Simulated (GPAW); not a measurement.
## P2Ru (Pnnm): dielectric function

Aim: the dielectric function of P2Ru (Pnnm), with and without local fields.

Program: GPAW 26.7.0. Level of theory: LDA and many-body steps on it, plane waves. Results are calculated unless marked as measured.

## (1) The structure

The structure is orthorhombic, space group Pnnm (No. 58). The conventional cell has a = 5.117 Å, b = 5.891 Å, c = 2.871 Å, α = 90.00°, β = 90.00°, γ = 90.00°. Nearest to P lie 1 P at 2.23 Å and 3 Ru at 2.35 to 2.37 Å. Ru has 6 P at 2.35 to 2.37 Å nearest. Farther neighbours are not listed.

Coordinates:

```xyz
6
Lattice="5.1169 0.0000 0.0000 0.0000 5.8915 0.0000 0.0000 0.0000 2.8709" Properties=species:S:1:pos:R:3 pbc="T T T"
P     0.8274    2.1958    0.0000
P     4.2895    3.6957    0.0000
P     3.3859    0.7500    1.4354
P     1.7310    5.1415    1.4354
Ru    0.0000    0.0000    0.0000
Ru    2.5585    2.9457    1.4354
```

The cell and positions come from the Crystallography Open Database and are kept as given unless a step says otherwise.

## (2) Empty states on the mesh, 6×4×8 mesh, 115 bands

This step: GPAW 26.7.0; DFT, LDA, plane waves, PAW.

The sums over transitions need many empty states on a uniform mesh; this step solves for them.

File run.py:

```python
import json
import numpy as np
from gpaw.mpi import world
from gpaw import GPAW

calc = GPAW('gs.gpw').fixed_density(kpts={'size': (6, 4, 8), 'gamma': True},
    nbands=134,
    convergence={'bands': 115},
    txt='nscf.txt')
calc.write('full.gpw', mode='all')
res = {}
kpts = calc.get_ibz_k_points()
res['kpts'] = kpts
res['eigenvalues'] = [calc.get_eigenvalues(kpt=k) for k in range(len(kpts))]
res['n_electrons'] = calc.get_number_of_electrons()

if world.rank == 0:
    with open('result.json', 'w') as f:
        json.dump(res, f, default=lambda x: x.tolist())
```

The run is started by

```
$ mpirun -n 4 gpaw python run.py
```

Numbers of over 12 decimals in the logs are rounded to 6 here.

What it wrote:

```text
Diagonalizing LCAO Hamiltonian
Converting LCAO to pw mode
convergence criteria:
- Maximum integral of absolute [eigenst]ate change: 4e-08 eV^2 / valence electron
maximum number of iterations: 100

SCF iterations
|iter     |     time |      energy | eigst |  dens |
|iter:   1|  |             | +3.68 |       |
|iter:   2|  |             | +2.46 |       |
|iter:   3|  |             | +1.31 |       |
[...]
|iter:  10|  |             | -6.10 |       |
|iter:  11|  |             | -7.00 |       |
|iter:  12|  |             | -7.43c|       |
SCF steps: 12
  __  _  _
 | _ |_)|_||  |
 |__||  | ||/\| - 26.7.0

Input parameters:
  mode=PW(ecut=450.000000),
  convergence={'bands': 115},
  gpts=array([27, 30, 15]),
  kpts=MonkhorstPack(size=(6, 4, 8), gamma=True),
  maxiter=100,
  nbands=134,
  occupations=Occupations(name='fermi-dirac', width=0.001, fixmagmom=False),
  parallel={},
  xc=XC(name='LDA')
# Writing to full.gpw (mode='all')
  [... matrices ...]

timing:  # [seconds]
  Total: 0.131  # ━━━━━━━━━━━━━━━━━━━━━━━━━━━━━━━━━━━━━━━━━━━━━━━━━━━━━━━━━━━
```

It took 2 min on 4 MPI ranks of Arm Neoverse V1, shared host; peak memory 1.1 GiB.

Numbers from this step:

```yaml
gap: 0.4355 eV
k_of_the_valence_top: 0, 0.5, 0.5
k_of_the_conduction_bottom: 0, 0, 0.25
least_direct_gap: 0.9311 eV
k_points_computed: 70
lowest_point_of_the_top_converged_band_above_the_valence_top: 46.85 eV
```

On this mesh the gap is 0.436 eV.

## (3) RPA response

The response function is computed on a frequency grid, with local fields up to the given cutoff.

This step: linear response, RPA, on LDA, plane waves, PAW.

File run.py:

```python
import json
import numpy as np
from gpaw.mpi import world
from gpaw.response.df import DielectricFunction

df = DielectricFunction('full.gpw',
    ecut=50,
    nbands=115,
    eta=0.2,
    frequencies={'type': 'nonlinear', 'domega0': 0.05, 'omega2': 10.0},
    intraband=False,
    txt='df.txt')
res = {'optical': {}, 'eels': []}
for d in 'xyz':
    y0, y = df.get_dielectric_function(direction=d, xc='RPA', filename=None)
    res['optical'][d] = [y0.real, y0.imag, y.real, y.imag]
res['w'] = df.get_frequencies()
for q_c in [[0.1666666667, 0, 0], [0.5, 0, 0], [0.8333333333, 0, 0], [1.1666666667, 0, 0]]:
    res['eels'].append(df.get_eels_spectrum(q_c=q_c, xc='RPA', filename=None))

if world.rank == 0:
    with open('result.json', 'w') as f:
        json.dump(res, f, default=lambda x: x.tolist())
```

The run is started by

```
$ mpirun -n 4 gpaw python run.py
```

What it wrote:

```text
Using integrator: PointIntegrator
NonLinearFrequencyDescriptor(from 0.000 to 123.707 eV, 405 points)
Nonperiodic BCs:  [False False False]
Using integrator: PointIntegrator
NonLinearFrequencyDescriptor(from 0.000 to 123.707 eV, 405 points)
Nonperiodic BCs:  [False False False]

Calculating chi0 body with:
    Ground state adapter containing:
    Number of spins: 1
    Number of kpoints: 192
    Number of irreducible kpoints: 70
    Number of completely occupied states: 26
    Number of partially occupied states: 26
    Occupied states memory: 4.820251 M / cpu

    Linear response parametrization:
    q_c: [0.0, 0.0, 0.0]
    Number of frequency points: 405
    Planewave cutoff: 50.0
    Number of bands: 115
    Number of planewaves: 73
    Broadening (eta): 0.2
    comm.size: 4
    kncomm.size: 4
    blockcomm.size: 1

    Memory estimate of potentially large arrays:
        chi0_wGG: 32.932205 M / cpu
Integrating chi0 body.

Symmetries of q_c:
    Direct symmetries (Uq -> q): 4
    Indirect symmetries (TUq -> q): 0
In total 4 allowed symmetries.

  [... matrices ...]
70 groups of equivalent kpoints. 63.541667% reduction.

Integral kind: spectral function

Calculating chi0 optical extensions with:
    Ground state adapter containing:
    Number of spins: 1
    Number of kpoints: 192
    Number of irreducible kpoints: 70
    Number of completely occupied states: 26
    Number of partially occupied states: 26
    Occupied states memory: 4.820251 M / cpu

    Linear response parametrization:
    Number of frequency points: 405
    Planewave cutoff: 50.0
    Number of bands: 115
    Number of planewaves: 73
    Broadening (eta): 0.2
Integrating chi0 head and wings.

Symmetries of q_c:
    Direct symmetries (Uq -> q): 4
    Indirect symmetries (TUq -> q): 0
In total 4 allowed symmetries.

  [... matrices ...]
70 groups of equivalent kpoints. 63.541667% reduction.

Integral kind: spectral function wings

Calculating chi0 body with:
    Ground state adapter containing:
    Number of spins: 1
    Number of kpoints: 192
    Number of irreducible kpoints: 70
    Number of completely occupied states: 26
    Number of partially occupied states: 26
    Occupied states memory: 4.820251 M / cpu

    Linear response parametrization:
    q_c: [0.1666666667, 0.0, 0.0]
    Number of frequency points: 405
    Planewave cutoff: 50.0
    Number of bands: 115
    Number of planewaves: 74
    Broadening (eta): 0.2
    comm.size: 4
    kncomm.size: 4
    blockcomm.size: 1

    Memory estimate of potentially large arrays:
        chi0_wGG: 33.840637 M / cpu
Integrating chi0 body.

Symmetries of q_c:
    Direct symmetries (Uq -> q): 2
    Indirect symmetries (TUq -> q): 0
In total 2 allowed symmetries.

  [... matrices ...]
120 groups of equivalent kpoints. 37.5% reduction.

Integral kind: spectral function

[... 3 further calls ...]
```

Elapsed: 76 s, on 4 MPI ranks; peak memory 1.4 GiB.

This step gave:

```
ε at zero frequency           : 18.55
the same without local fields : 19.04
```

The static value is 18.55.

The ε₂ has structure finer than the step of the table below, so its rows give means over 2 eV, whole bins alone (the curve runs from 0 to 39.8 eV). Peaks (eV: height): xx, no local fields 2.4: 18.0, 4.0: 22.0; xx, local fields 2.4: 17.4, 4.0: 21.3; yy, no local fields 3.8: 25.3; yy, local fields 3.8: 25.5; zz, no local fields 4.2: 25.5.

RPA, broadening 0.2 eV. ε₂ against photon energy; means over each step:

```tsv
photon energy (eV)	xx, no local fields	xx, local fields	yy, no local fields	yy, local fields	zz, no local fields	zz, local fields
2	11.6	11.3	12.0	11.7	5.96	5.80
4	18.3	17.8	20.5	20.5	20.7	19.7
6	13.5	13.3	10.8	10.6	11.0	11.3
8	7.49	7.34	6.28	5.85	4.73	4.52
10	3.48	3.33	4.15	3.86	4.52	3.98
12	1.86	1.83	2.18	2.08	2.73	2.39
14	1.15	1.14	1.29	1.33	1.64	1.58
16	0.665	0.682	0.740	0.784	0.878	0.911
18	0.460	0.420	0.522	0.502	0.617	0.733
20	0.379	0.357	0.382	0.366	0.399	0.517
22	0.261	0.231	0.282	0.282	0.276	0.360
24	0.211	0.181	0.217	0.185	0.194	0.240
26	0.177	0.144	0.187	0.134	0.153	0.170
28	0.145	0.113	0.165	0.114	0.131	0.129
30	0.140	0.102	0.152	0.104	0.114	0.0973
32	0.114	0.0914	0.147	0.104	0.111	0.0841
34	0.104	0.0760	0.117	0.0934	0.0982	0.0693
36	0.0942	0.0660	0.0908	0.0836	0.0904	0.0571
38	0.0775	0.0570	0.0755	0.0652	0.0841	0.0512
```

Optical limit, local fields. The loss function by energy loss; read off at these points:

```tsv
energy loss (eV)	xx	yy	zz
0.0	0	0	0
1.0	0.00410	0.00713	0.00308
2.0	0.0208	0.0248	0.0157
3.0	0.0351	0.0295	0.0216
4.0	0.0414	0.0431	0.0332
5.0	0.0603	0.0685	0.0495
6.0	0.0673	0.0880	0.0769
7.0	0.0952	0.117	0.109
8.0	0.112	0.158	0.173
9.0	0.0985	0.134	0.230
10.0	0.133	0.152	0.182
11.0	0.167	0.200	0.228
12.0	0.216	0.234	0.307
13.0	0.256	0.308	0.308
14.0	0.342	0.346	0.35
15.0	0.382	0.410	0.428
16.0	0.464	0.513	0.644
17.0	0.640	0.663	0.839
18.0	0.997	0.994	0.994
19.0	1.70	1.42	1.16
20.0	2.08	2.01	1.52
21.0	2.97	2.96	2.03
22.0	4.30	3.46	2.68
22.6	4.51	3.99	3.10
22.8	4.22	4.00	3.20
23.0	3.89	3.87	3.34
23.6	3.25	3.90	3.82
24.0	2.69	3.32	3.48
25.0	1.81	1.97	2.72
26.0	1.21	1.16	1.87
27.0	0.868	0.808	1.14
28.0	0.582	0.589	0.829
29.0	0.449	0.451	0.559
30.0	0.372	0.372	0.424
31.0	0.336	0.321	0.321
32.0	0.285	0.298	0.277
33.0	0.227	0.270	0.215
34.0	0.188	0.225	0.187
35.0	0.167	0.215	0.145
36.0	0.146	0.188	0.129
37.0	0.132	0.160	0.112
38.0	0.112	0.131	0.102
39.0	0.0935	0.108	0.0802
```

RPA, local fields; q along the first reciprocal vector. -Im 1/eps(q) against energy loss; read off at these points:

```tsv
energy loss (eV)	q = 0.205 1/A	q = 0.614 1/A	q = 1.023 1/A	q = 1.433 1/A
0.0	0	0	0	0
2.0	0.0170	0.0134	0.0142	0.00964
4.0	0.0383	0.0389	0.0441	0.0440
6.0	0.0700	0.0697	0.0727	0.0809
8.0	0.104	0.106	0.104	0.111
10.0	0.136	0.159	0.164	0.149
12.0	0.211	0.214	0.229	0.199
14.0	0.298	0.286	0.281	0.263
16.0	0.404	0.398	0.375	0.404
18.0	0.787	0.670	0.531	0.464
20.0	1.60	1.18	0.871	0.597
22.0	3.49	2.24	1.24	0.776
22.8	3.99	2.91	1.51	0.961
23.6	3.51	3.15	1.73	1.03
24.0	3.05	3.09	1.92	1.09
25.2	2.13	2.56	2.27	1.15
26.0	1.67	1.90	1.99	1.17
27.4	1.05	1.34	1.69	1.20
28.0	0.858	1.16	1.41	1.14
30.0	0.583	0.733	1.04	1.07
32.0	0.456	0.568	0.803	0.956
34.0	0.321	0.395	0.610	0.846
36.0	0.268	0.294	0.429	0.678
38.0	0.234	0.239	0.319	0.487
```

## (4) ALDA response

This step: linear response, ALDA, on LDA, plane waves, PAW.

run.py: that of step 3 with these lines changed.

```diff
@@ -14,7 +14,7 @@
 for d in 'xyz':
-    y0, y = df.get_dielectric_function(direction=d, xc='RPA', filename=None)
+    y0, y = df.get_dielectric_function(direction=d, xc='ALDA', filename=None)
     res['optical'][d] = [y0.real, y0.imag, y.real, y.imag]
 res['w'] = df.get_frequencies()
-for q_c in [[0.1666666667, 0, 0], [0.5, 0, 0], [0.8333333333, 0, 0], [1.1666666667, 0, 0]]:
-    res['eels'].append(df.get_eels_spectrum(q_c=q_c, xc='RPA', filename=None))
+for q_c in [[0.8333333333, 0, 0]]:
+    res['eels'].append(df.get_eels_spectrum(q_c=q_c, xc='ALDA', filename=None))
```

The run is started by

```
$ mpirun -n 4 gpaw python run.py
```

What it wrote:

```text
Using integrator: PointIntegrator
NonLinearFrequencyDescriptor(from 0.000 to 123.707 eV, 405 points)
Nonperiodic BCs:  [False False False]
Using integrator: PointIntegrator
NonLinearFrequencyDescriptor(from 0.000 to 123.707 eV, 405 points)
Nonperiodic BCs:  [False False False]

Calculating chi0 body with:
    Ground state adapter containing:
    Number of spins: 1
    Number of kpoints: 192
    Number of irreducible kpoints: 70
    Number of completely occupied states: 26
    Number of partially occupied states: 26
    Occupied states memory: 4.820251 M / cpu

    Linear response parametrization:
    q_c: [0.0, 0.0, 0.0]
    Number of frequency points: 405
    Planewave cutoff: 50.0
    Number of bands: 115
    Number of planewaves: 73
    Broadening (eta): 0.2
    comm.size: 4
    kncomm.size: 4
    blockcomm.size: 1

    Memory estimate of potentially large arrays:
        chi0_wGG: 32.932205 M / cpu
Integrating chi0 body.

Symmetries of q_c:
    Direct symmetries (Uq -> q): 4
    Indirect symmetries (TUq -> q): 0
In total 4 allowed symmetries.

  [... matrices ...]
70 groups of equivalent kpoints. 63.541667% reduction.

Integral kind: spectral function

Calculating chi0 optical extensions with:
    Ground state adapter containing:
    Number of spins: 1
    Number of kpoints: 192
    Number of irreducible kpoints: 70
    Number of completely occupied states: 26
    Number of partially occupied states: 26
    Occupied states memory: 4.820251 M / cpu

    Linear response parametrization:
    Number of frequency points: 405
    Planewave cutoff: 50.0
    Number of bands: 115
    Number of planewaves: 73
    Broadening (eta): 0.2
Integrating chi0 head and wings.

Symmetries of q_c:
    Direct symmetries (Uq -> q): 4
    Indirect symmetries (TUq -> q): 0
[...]
RSHE of atom 2
      (l,m)   max weight  avg weight  included
[...]
[... further lines of this kind ...]
      In total: 0.999997 of the surface norm square is covered on average
      In total: 0.999997 of the surface norm square could be covered on average

[...]
(4,-2)  0.00001176  0.00000109  yes
      (4,-1)  0.00000000  0.00000000  yes
[...]
[... further lines of this kind ...]
[...]
Calculating ALDA kernel
Calculating f(G)
    Calculating PAW corrections

[...]
Calculating ALDA kernel
Calculating f(G)
    Calculating PAW corrections

[...]
[... matrices ...]

Calculating chi0 body with:
    Ground state adapter containing:
    Number of spins: 1
    Number of kpoints: 192
    Number of irreducible kpoints: 70
    Number of completely occupied states: 26
    Number of partially occupied states: 26
    Occupied states memory: 4.820251 M / cpu

    Linear response parametrization:
    q_c: [0.8333333333, 0.0, 0.0]
    Number of frequency points: 405
    Planewave cutoff: 50.0
    Number of bands: 115
    Number of planewaves: 74
    Broadening (eta): 0.2
    comm.size: 4
    kncomm.size: 4
    blockcomm.size: 1

    Memory estimate of potentially large arrays:
        chi0_wGG: 33.840637 M / cpu
Integrating chi0 body.

Symmetries of q_c:
    Direct symmetries (Uq -> q): 2
    Indirect symmetries (TUq -> q): 0
In total 2 allowed symmetries.

  [... matrices ...]
120 groups of equivalent kpoints. 37.5% reduction.

Integral kind: spectral function

Calculating ALDA kernel
Calculating f(G)
    Calculating PAW corrections

[...]
RSHE of atom 4
      (l,m)   max weight  avg weight  included
      In total: 0.999999 of the surface norm square is covered on average
      In total: 0.999999 of the surface norm square could be covered on average

    RSHE of atom 5
      (l,m)   max weight  avg weight  included
      In total: 0.999999 of the surface norm square is covered on average
      In total: 0.999999 of the surface norm square could be covered on average
```

Elapsed: 47 s, on 4 MPI ranks; peak memory 1.7 GiB; 3.1 min of CPU time.

Numbers from this step:

- ε at zero frequency: 18.69
- the same without local fields: 19.04

The static value is 18.69.

## (5) RPA response, local-field cutoff (6×4×8 mesh, 115 bands, screening to 5 eV, broadening 0.2 eV)

This step: linear response, RPA, on LDA, plane waves, PAW.

run.py: that of step 4 with these lines changed.

```diff
@@ -6,3 +6,3 @@
 df = DielectricFunction('full.gpw',
-    ecut=50,
+    ecut=5,
     nbands=115,
@@ -14,3 +14,3 @@
 for d in 'xyz':
-    y0, y = df.get_dielectric_function(direction=d, xc='ALDA', filename=None)
+    y0, y = df.get_dielectric_function(direction=d, xc='RPA', filename=None)
     res['optical'][d] = [y0.real, y0.imag, y.real, y.imag]
@@ -18,3 +18,3 @@
 for q_c in [[0.8333333333, 0, 0]]:
-    res['eels'].append(df.get_eels_spectrum(q_c=q_c, xc='ALDA', filename=None))
+    res['eels'].append(df.get_eels_spectrum(q_c=q_c, xc='RPA', filename=None))
```

The run is started by

```
$ mpirun -n 4 gpaw python run.py
```

What it wrote:

```text
Using integrator: PointIntegrator
NonLinearFrequencyDescriptor(from 0.000 to 123.707 eV, 405 points)
Nonperiodic BCs:  [False False False]
Using integrator: PointIntegrator
NonLinearFrequencyDescriptor(from 0.000 to 123.707 eV, 405 points)
Nonperiodic BCs:  [False False False]

Calculating chi0 body with:
    Ground state adapter containing:
    Number of spins: 1
    Number of kpoints: 192
    Number of irreducible kpoints: 70
    Number of completely occupied states: 26
    Number of partially occupied states: 26
    Occupied states memory: 4.820251 M / cpu

    Linear response parametrization:
    q_c: [0.0, 0.0, 0.0]
    Number of frequency points: 405
    Planewave cutoff: 5.0
    Number of bands: 115
    Number of planewaves: 3
    Broadening (eta): 0.2
    comm.size: 4
    kncomm.size: 4
    blockcomm.size: 1

    Memory estimate of potentially large arrays:
        chi0_wGG: 0.055618 M / cpu
Integrating chi0 body.

Symmetries of q_c:
    Direct symmetries (Uq -> q): 4
    Indirect symmetries (TUq -> q): 0
In total 4 allowed symmetries.

  [... matrices ...]
70 groups of equivalent kpoints. 63.541667% reduction.

Integral kind: spectral function

Calculating chi0 optical extensions with:
    Ground state adapter containing:
    Number of spins: 1
    Number of kpoints: 192
    Number of irreducible kpoints: 70
    Number of completely occupied states: 26
    Number of partially occupied states: 26
    Occupied states memory: 4.820251 M / cpu

    Linear response parametrization:
    Number of frequency points: 405
    Planewave cutoff: 5.0
    Number of bands: 115
    Number of planewaves: 3
    Broadening (eta): 0.2
Integrating chi0 head and wings.

Symmetries of q_c:
    Direct symmetries (Uq -> q): 4
    Indirect symmetries (TUq -> q): 0
In total 4 allowed symmetries.

  [... matrices ...]
70 groups of equivalent kpoints. 63.541667% reduction.

Integral kind: spectral function wings

Calculating chi0 body with:
    Ground state adapter containing:
    Number of spins: 1
    Number of kpoints: 192
    Number of irreducible kpoints: 70
    Number of completely occupied states: 26
    Number of partially occupied states: 26
    Occupied states memory: 4.820251 M / cpu

    Linear response parametrization:
    q_c: [0.8333333333, 0.0, 0.0]
    Number of frequency points: 405
    Planewave cutoff: 5.0
    Number of bands: 115
    Number of planewaves: 4
    Broadening (eta): 0.2
    comm.size: 4
    kncomm.size: 4
    blockcomm.size: 1

    Memory estimate of potentially large arrays:
        chi0_wGG: 0.098876953125 M / cpu
Integrating chi0 body.

Symmetries of q_c:
    Direct symmetries (Uq -> q): 2
    Indirect symmetries (TUq -> q): 0
In total 2 allowed symmetries.

  [... matrices ...]
120 groups of equivalent kpoints. 37.5% reduction.

Integral kind: spectral function
```

The job ended after 35 s (4 MPI ranks; peak memory 1.1 GiB).

This step gave:

```yaml
eps_at_zero_frequency: 19.02
the_same_without_local_fields: 19.04
```

The static value is 19.02.

(Part 1 of 2 ends here.)

[Paths, hosts, dates, memory and timing lines, banners, echoed tables and standing remarks are left out of the program output.]

[Logs are printed without paths, hosts, clocks, repeated set-up lines and the standing remarks that a program may print on its own settings, such as how far it seeks lower states.]

[Runs of the session that timed out or met a known fault of the program may be left out.]

[Hosts, paths, dates, database ids (printed as entryN), source tags and the programs' standing remarks are cut or masked in the printed files.]
